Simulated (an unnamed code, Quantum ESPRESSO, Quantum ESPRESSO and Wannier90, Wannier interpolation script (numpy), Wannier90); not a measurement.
# VS2: intrinsic Hall effects

How large a transverse current does the Berry curvature of VS2 drive, and how does it follow the filling?

Program: Quantum ESPRESSO and Wannier90. Level of theory: PBE, plane waves, spinors with spin–orbit coupling; Wannier interpolation. Results are calculated unless marked as measured.

### 1. Set-up

The structure is trigonal, space group R-3m (No. 166). Conventional cell: a = 3.269 Å, b = 3.269 Å, c = 18.424 Å, α = 90.00°, β = 90.00°, γ = 120.00°. V has 6 S at 2.36 Å nearest. Nearest to S lie 3 V at 2.36 Å. Farther neighbours and most contacts between anions are not listed.

The cell is taken from the Materials Project. The cell comes from a database of computed structures and need not be a phase that has been made.

### 2. SCF on spinors

Anomalous and spin Hall currents need spin–orbit coupling here, so the states are spinors from the start. The run fixes the density and the energy scale for the windows of the Wannier step. With the coupling on, the direction of the moments lowers the symmetry and decides which components may be finite.

Starting order: parallel moments, majority spin along (0.00, 0.00, 1.00).

Input file scf.in:

```
&control
  calculation = 'scf', prefix = 'w', outdir = './tmp', pseudo_dir = './pseudo'
/
&system
  ibrav = 0, nat = 3, ntyp = 2
  ecutwfc = 71
  occupations = 'smearing', smearing = 'fd', degauss = 0.003675
  nbnd = 39
  noncolin = .true., lspinorb = .true.
  starting_magnetization(1) = 0.231, angle1(1) = 0.0000, angle2(1) = 0.0000
/
&electrons
  conv_thr = 1e-09, mixing_beta = 0.4, mixing_mode = 'plain', electron_maxstep = 100
/
CELL_PARAMETERS angstrom
 1.63427494 0.94354908 6.14134212
 -1.63427494 0.94354908 6.14134212
 0.00000000 -1.88709815 6.14134212
ATOMIC_SPECIES
 V 1.0 V.upf
 S 1.0 S.upf
ATOMIC_POSITIONS crystal
 V 0.00000000 0.00000000 0.00000000
 S 0.74390663 0.74390663 0.74390663
 S 0.25609337 0.25609337 0.25609337
K_POINTS automatic
 8 8 8 0 0 0
```

Started as:

```console
> OMP_NUM_THREADS=1 mpirun -n 4 pw.x -nk 4 -in scf.in > scf.out
```

What it wrote:

```text
[excerpt: banner, timings and solver notes left out]
Program PWSCF v.7.5 starts
     bravais-lattice index     =            0
     lattice parameter (alat)  =      12.1410  a.u.
     unit-cell volume          =     383.4430 (a.u.)^3
     number of atoms/cell      =            3
     number of atomic types    =            2
     number of electrons       =        25.00
     number of Kohn-Sham states=           39
     kinetic-energy cutoff     =      71.0000  Ry
     charge density cutoff     =     284.0000  Ry
     scf convergence threshold =      1.0E-09
     mixing beta               =       0.4000
     number of iterations used =            8  plain     mixing
     Exchange-correlation= PBE
                           (   1   4   3   4   0   0   0)
     Noncollinear calculation with spin-orbit
     celldm(1)=  12.140990  celldm(2)=   0.000000  celldm(3)=   0.000000
     celldm(4)=   0.000000  celldm(5)=   0.000000  celldm(6)=   0.000000
     crystal axes: (cart. coord. in units of alat)
               a(1) = (   0.254372   0.146862   0.955890 )
               a(2) = (  -0.254372   0.146862   0.955890 )
               a(3) = (   0.000000  -0.293724   0.955890 )
     reciprocal axes: (cart. coord. in units 2 pi/alat)
               b(1) = (  1.965623  1.134853  0.348715 )
               b(2) = ( -1.965623  1.134853  0.348715 )
               b(3) = (  0.000000 -2.269705  0.348715 )
     PseudoPot. # 1 for V  read from file:
     ./pseudo/V.upf
     Pseudo is Norm-conserving + core correction, Zval = 13.0
     Generated using ONCVPSP code by D. R. Hamann
     PseudoPot. # 2 for S  read from file:
     ./pseudo/S.upf
     Pseudo is Norm-conserving + core correction, Zval =  6.0
     Generated using ONCVPSP code by D. R. Hamann
     atomic species   valence    mass     pseudopotential
     V                13.00     1.00000     V ( 1.00)
     S                 6.00     1.00000     S ( 1.00)
     12 Sym. Ops., with inversion, found
   Cartesian axes
     site n.     atom                  positions (alat units)
         1        V      tau(   1) = (   0.0000000   0.0000000   0.0000000  )
         2        S      tau(   2) = (   0.0000000   0.0000000   2.1332794  )
         3        S      tau(   3) = (   0.0000000   0.0000000   0.7343915  )
     number of k points=    65  Fermi-Dirac smearing, width (Ry)=  0.0037
                       cart. coord. in units 2pi/alat
        k(    1) = (   0.0000000   0.0000000   0.0000000), wk =   0.0019531
[... cut ...]
     7.1973   7.9233   8.5086   8.8406   9.1438   9.5518  10.0014  10.3414
    10.8228  11.0502  15.4151  15.5251  15.9472  16.0771  16.1387
          k = 1.7199 0.9930-0.2179 (  3892 PWs)   bands (ev):
   -57.4200 -56.5965 -31.6536 -31.4235 -30.9860 -30.5226 -30.1946 -30.1897
    -6.1111  -6.0858  -5.1354  -5.0839   3.2056   3.3731   4.0435   4.1681
     4.8141   4.9994   5.8761   5.9490   6.2767   6.4802   6.7487   7.1372
     7.5720   8.2955   8.3653   8.6927   8.8031   9.3189  10.4334  10.6641
    10.9248  11.1129  15.2148  15.3169  16.6356  16.6945  17.2294
          k = 1.7199 0.7093-0.1744 (  3872 PWs)   bands (ev):
   -57.4173 -56.5937 -31.6683 -31.4240 -31.0030 -30.5346 -30.2121 -30.1861
    -5.7293  -5.6991  -4.9570  -4.9047   3.4827   3.5842   3.6146   3.7706
     4.7254   4.8727   5.3116   5.4570   5.7288   5.9755   6.4260   6.4905
     7.5646   8.3445   8.4095   8.8328   8.8866   9.5965  10.2580  10.4830
    10.5377  10.7102  15.9195  16.0465  16.9399  16.9724  17.0371
          k = 0.0000 0.0000-0.5231 (  3908 PWs)   bands (ev):
   -57.4216 -56.5982 -31.6451 -31.4233 -30.9760 -30.5156 -30.1919 -30.1841
    -6.3122  -6.2891  -5.2413  -5.1904   3.0114   3.1854   4.7332   4.7460
     4.9326   4.9522   5.2575   5.2644   7.2275   7.2309   7.8793   7.9579
     7.9679   8.0464   8.0961   8.1057   8.1822   8.9614  11.0522  11.0855
    11.2365  11.2657  14.4169  14.5250  16.4341  16.5345  17.1833
     the Fermi energy is     7.9008 ev
!    total energy              =    -191.93474727 Ry
     estimated scf accuracy    <          4.3E-10 Ry
     smearing contrib. (-TS)   =      -0.00077686 Ry
     internal energy E=F+TS    =    -191.93397041 Ry
     The total energy is F=E-TS. E is the sum of the following terms:
     one-electron contribution =    -124.08577558 Ry
     hartree contribution      =      70.21659108 Ry
     xc contribution           =     -35.52930157 Ry
     ewald contribution        =    -102.53548433 Ry
     total magnetization       =     0.00     0.00     0.72 Bohr mag/cell
     absolute magnetization    =     1.00 Bohr mag/cell
     convergence has been achieved in  15 iterations
     XML data file, charge density, pseudopotentials, collected wavefunctions
     Called by init_run:
     Called by electrons:
     Called by c_bands:
     Called by *egterg:
     Called by h_psi:
                                        0.00s GPU  (    1226 calls)
     General routines
     Parallel routines
=------------------------------------------------------------------------------=
   JOB DONE.
=------------------------------------------------------------------------------=
=------------------------------------------------------------------------------=
   JOB DONE.
=------------------------------------------------------------------------------=
```

Run time: 8.7 min. Hardware: 4 MPI ranks of Arm Neoverse V1, shared host; 35 min of CPU time.

This step gave:

- Fermi energy: 7.901 eV
- magnetization: 0, 0, 0.72 μB
- absolute magnetization: 1 μB

Spin moment in the sphere by atom:

```tsv
atom	x (μB)	y (μB)	z (μB)	size
V1	0.000	0.000	0.695	0.695
S2	0.000	0.000	-0.047	0.047
S3	0.000	0.000	-0.047	0.047
```

The largest moment ends at 0.69 μB, far under the largest typed one.

### 3. Reference path

A path that lies mostly off the mesh serves as the test of the interpolation.

Input file bands.in:

```
&control
  calculation = 'bands', prefix = 'w', outdir = './tmp', pseudo_dir = './pseudo', verbosity = 'low'
/
&system
  ibrav = 0, nat = 3, ntyp = 2
  ecutwfc = 71
  occupations = 'smearing', smearing = 'fd', degauss = 0.003675
  nbnd = 39
  noncolin = .true., lspinorb = .true.
  starting_magnetization(1) = 0.231, angle1(1) = 0.0000, angle2(1) = 0.0000
/
&electrons
  conv_thr = 1e-09, mixing_beta = 0.4, mixing_mode = 'plain', electron_maxstep = 100, diago_full_acc = .true.
/
CELL_PARAMETERS angstrom
 1.63427494 0.94354908 6.14134212
 -1.63427494 0.94354908 6.14134212
 0.00000000 -1.88709815 6.14134212
ATOMIC_SPECIES
 V 1.0 V.upf
 S 1.0 S.upf
ATOMIC_POSITIONS crystal
 V 0.00000000 0.00000000 0.00000000
 S 0.74390663 0.74390663 0.74390663
 S 0.25609337 0.25609337 0.25609337
K_POINTS crystal_b
6
 0.00000000 0.00000000 0.00000000 10
 0.50000000 0.50000000 0.50000000 10
 0.81759672 0.18240328 0.50000000 10
 0.50000000 -0.18240328 0.18240328 10
 0.50000000 -0.00000000 0.00000000 10
 0.00000000 0.00000000 0.00000000 10
```

Started as:

```console
> OMP_NUM_THREADS=1 mpirun -n 4 pw.x -nk 4 -in bands.in > bands.out
```

What it wrote:

```text
[excerpt: banner, timings and solver notes left out]
[banner, memory and clock lines left out]
     bravais-lattice index     =            0
     lattice parameter (alat)  =      12.1410  a.u.
     unit-cell volume          =     383.4430 (a.u.)^3
     number of atoms/cell      =            3
     number of atomic types    =            2
     number of electrons       =        25.00
     number of Kohn-Sham states=           39
     kinetic-energy cutoff     =      71.0000  Ry
     charge density cutoff     =     284.0000  Ry
     Exchange-correlation= PBE
[...]
11.0623  11.1567  14.5405  14.6632  14.7114  14.8245  17.3277
          k = 0.0000 0.0000 0.0000 (  3871 PWs)   bands (ev):
   -57.4215 -56.5980 -31.6453 -31.4235 -30.9762 -30.5158 -30.1920 -30.1843
    -6.4668  -6.4441  -4.9802  -4.9246   2.1253   2.2493   4.7197   4.7331
     4.9166   4.9366   6.9598   6.9773   7.2247   7.2277   7.6306   7.9496
     8.0267   8.0395   8.1030   8.1033   8.1167   8.4278  10.9863  11.0195
    11.1724  11.2016  14.3482  14.4751  14.5892  14.7027  17.4030
     XML data file, pseudopotentials, collected wavefunctions
                                        0.00s GPU  (    1555 calls)
                                        0.00s GPU  (    1555 calls)
```

Elapsed: 4.5 min, on 4 MPI ranks; 18 min of CPU time.

### 4. Non-self-consistent run

This interface needs every point of a uniform mesh, without symmetry, and many empty states for the outer window.

Input file nscf.in:

```
&control
  calculation = 'nscf', prefix = 'w', outdir = './tmp', pseudo_dir = './pseudo', verbosity = 'low'
/
&system
  ibrav = 0, nat = 3, ntyp = 2
  ecutwfc = 71
  occupations = 'smearing', smearing = 'fd', degauss = 0.003675
  nbnd = 52
  noncolin = .true., lspinorb = .true.
  starting_magnetization(1) = 0.231, angle1(1) = 0.0000, angle2(1) = 0.0000
  nosym = .true., noinv = .true.
/
&electrons
  conv_thr = 1e-09, mixing_beta = 0.4, mixing_mode = 'plain', electron_maxstep = 100, diago_full_acc = .true.
/
CELL_PARAMETERS angstrom
 1.63427494 0.94354908 6.14134212
 -1.63427494 0.94354908 6.14134212
 0.00000000 -1.88709815 6.14134212
ATOMIC_SPECIES
 V 1.0 V.upf
 S 1.0 S.upf
ATOMIC_POSITIONS crystal
 V 0.00000000 0.00000000 0.00000000
 S 0.74390663 0.74390663 0.74390663
 S 0.25609337 0.25609337 0.25609337
K_POINTS crystal
125
 0.0000000000 0.0000000000 0.0000000000 0.00800000
 0.0000000000 0.0000000000 0.2000000000 0.00800000
 0.0000000000 0.0000000000 0.4000000000 0.00800000
 ... (the rest of the uniform mesh)
```

Started as:

```console
> OMP_NUM_THREADS=1 mpirun -n 4 pw.x -nk 4 -in nscf.in > nscf.out
```

What it wrote:

```text
[excerpt: banner, timings and solver notes left out]
[banner, memory and clock lines left out]
     bravais-lattice index     =            0
     lattice parameter (alat)  =      12.1410  a.u.
     unit-cell volume          =     383.4430 (a.u.)^3
     number of atoms/cell      =            3
     number of atomic types    =            2
     number of electrons       =        25.00
     number of Kohn-Sham states=           52
     kinetic-energy cutoff     =      71.0000  Ry
     charge density cutoff     =     284.0000  Ry
[...]
./tmp/w.save/charge-density
     Starting wfcs are   36 randomized atomic wfcs +   16 random wfcs
     Band Structure Calculation
     c_bands:  1 eigenvalues not converged
     c_bands:  1 eigenvalues not converged
     End of band structure calculation
     Number of k-points >= 100: set verbosity='high' to print the bands.
     the Fermi energy is     7.8390 ev
     (compare with:     7.9008 eV, computed in scf)
     XML data file, pseudopotentials, collected wavefunctions
                                        0.00s GPU  (    1893 calls)
                                        0.00s GPU  (    1893 calls)
```

Wall time 14 min (4 MPI ranks); 56 min of CPU time.

### 5. Overlaps, projections and spin matrices

Overlaps between neighbouring points give spreads and the position operator; the spin matrices serve the spin current.

Input file pw2wan.in:

```
&inputpp
  outdir = './tmp', prefix = 'w', seedname = 'w'
  write_mmn = .true., write_amn = .true., write_spn = .true., spn_formatted = .true.
/
```

Started as:

```console
> OMP_NUM_THREADS=1 mpirun -n 4 pw2wannier90.x -in pw2wan.in > pw2wannier90.out
```

What it wrote:

```text
[excerpt: banner, timings and solver notes left out]
[banner, memory and clock lines left out]
     Reading nscf_save data
     ./tmp/w.save/
     IMPORTANT: XC functional enforced from input :
     Exchange-correlation= PBE
                           (   1   4   3   4   0   0   0)
     Any further DFT definition will be discarded
     Please, verify this is what you really want
     Reading collected, re-writing distributed wavefunctions
      Spin CASE ( non-collinear )
  Wannier mode is: standalone
  -----------------
  *** Reading nnkp
  -----------------
[...]
0.000000    0.000000    0.000000  2  1  1    1.000000
[... cut ...]
  *** Compute  A projections
  Number of local k points =      125
  AMN calculated
  ---------------
  *** Compute  M
  ---------------
  Number of local k points =      125
  MMN calculated
  ------------------
  *** Compute  Spin
  ------------------
  Number of local k points =      125
  SPIN calculated
  *** Orbital terms are not computed
  *** SHC terms are not computed
  ----------------
  *** Write bands
  ----------------
  *** Plot info is not printed
  *** Parity info is not printed
  ------------
  *** Stop pp
  ------------
     Internal routines:
     Internal routines:
```

The job ended after 88 s (4 MPI ranks).

### 6. Another try

This run tests a mistake that is easy to make.

Input file w.win:

```
num_wann = 26
num_bands = 44
exclude_bands = 1-8
dis_win_max = 19.97
dis_froz_max = 10.9
dis_num_iter = 200
dis_conv_tol = 1e-7
dis_mix_ratio = 0.8
num_iter = 200
conv_tol = 1e-6
conv_window = 4
num_print_cycles = 50
guiding_centres = true
spinors = true
spn_formatted = true
write_u_matrices = true
begin projections
f=0.000000,0.000000,0.000000:s;d
f=0.743907,0.743907,0.743907:s;p
f=0.256093,0.256093,0.256093:s;p
end projections
begin unit_cell_cart
ang
 1.63427494 0.94354908 6.14134212
 -1.63427494 0.94354908 6.14134212
 0.00000000 -1.88709815 6.14134212
end unit_cell_cart
begin atoms_frac
V 0.00000000 0.00000000 0.00000000
S 0.74390663 0.74390663 0.74390663
S 0.25609337 0.25609337 0.25609337
end atoms_frac
mp_grid = 5 5 5
begin kpoints
 0.0000000000 0.0000000000 0.0000000000
 0.0000000000 0.0000000000 0.2000000000
 0.0000000000 0.0000000000 0.4000000000
 ... (the rest of the uniform mesh)
end kpoints
```

Started as:

```console
> OMP_NUM_THREADS=1 wannier90.x w > wannier90_bad.out
```

What it wrote:

```text
[excerpt: banners, tables of k-points and intermediate centres left out]
                                    SYSTEM
                                    ------
                              Lattice Vectors (Ang)
                    a_1     1.634275   0.943549   6.141342
                    a_2    -1.634275   0.943549   6.141342
                    a_3     0.000000  -1.887098   6.141342
                   Unit Cell Volume:      56.82038  (Ang^3)
                        Reciprocal-Space Vectors (Ang^-1)
                    b_1     1.922316   1.109850   0.341032
                    b_2    -1.922316   1.109850   0.341032
                    b_3     0.000000  -2.219699   0.341032
 *----------------------------------------------------------------------------*
 |   Site       Fractional Coordinate          Cartesian Coordinate (Ang)     |
 +----------------------------------------------------------------------------+
 | v    1   0.00000   0.00000   0.00000   |    0.00000   0.00000   0.00000    |
 | s    1   0.74391   0.74391   0.74391   |   -0.00000   0.00000  13.70576    |
 | s    2   0.25609   0.25609   0.25609   |   -0.00000   0.00000   4.71827    |
 *----------------------------------------------------------------------------*
                                ------------
[... cut ...]
 *------------------------------- DISENTANGLE --------------------------------*
 |  Using band disentanglement                :                 T             |
 |  Total number of iterations                :               200             |
 |  Mixing ratio                              :             0.800             |
 |  Convergence tolerence                     :         1.000E-07             |
 |  Convergence window                        :                 3             |
 *----------------------------------------------------------------------------*
 *---------------------------------- K-MESH ----------------------------------*
 +----------------------------------------------------------------------------+
 |                    Distance to Nearest-Neighbour Shells                    |
 |                    ------------------------------------                    |
 |          Shell             Distance (Ang^-1)          Multiplicity         |
 |          -----             -----------------          ------------         |
 +----------------------------------------------------------------------------+
 | The b-vectors are chosen automatically                                     |
 | The following shells are used:                       1,  3                 |
 +----------------------------------------------------------------------------+
 |                        Shell   # Nearest-Neighbours                        |
 |                        -----   --------------------                        |
 |                          1               2                                 |
 |                          2               6                                 |
 +----------------------------------------------------------------------------+
 | Completeness relation is fully satisfied [Eq. (B1), PRB 56, 12847 (1997)]  |
 +----------------------------------------------------------------------------+
 |                  b_k Vectors (Ang^-1) and Weights (Ang^2)                  |
 |                  ----------------------------------------                  |
 |            No.         b_k(x)      b_k(y)      b_k(z)        w_b           |
 |            ---        --------------------------------     --------        |
 +----------------------------------------------------------------------------+
 |                           b_k Directions (Ang^-1)                          |
 |                           -----------------------                          |
 |            No.           x           y           z                         |
 |            ---        --------------------------------                     |
 +----------------------------------------------------------------------------+
 Starting a new Wannier90 calculation ...
 Reading overlaps from w.mmn
 Reading projections from w.amn
 Exiting.......
 w.amn has too many projections to be used without selecting a subset
 (rank: 0)
```

The program refused the input before any cycle.

The program's message: “w.amn has too many projections to be used without selecting a subset”

The fault put into the input: num_wann against the projections.

The number of functions must equal the number of projections that were written, unless a subset of them is selected.

(Part 1 of 3 ends here.)

[Logs and program files are shortened in this print: banners, set-up blocks, solver, clock and traceback lines can be left out without a mark of their own.]

[Logs are printed without paths, hosts, clocks, repeated set-up lines and the standing remarks that a program may print on its own settings, such as how far it seeks lower states.]

[Hosts, paths, dates, database ids (printed as entryN), source tags and the programs' standing remarks are cut or masked in the printed files.]

[Where a cell is said to come from a database of computed structures, the database is the Materials Project.]

[Lattice constants of own cells that a recipe calls measured were typed without a cited source.]
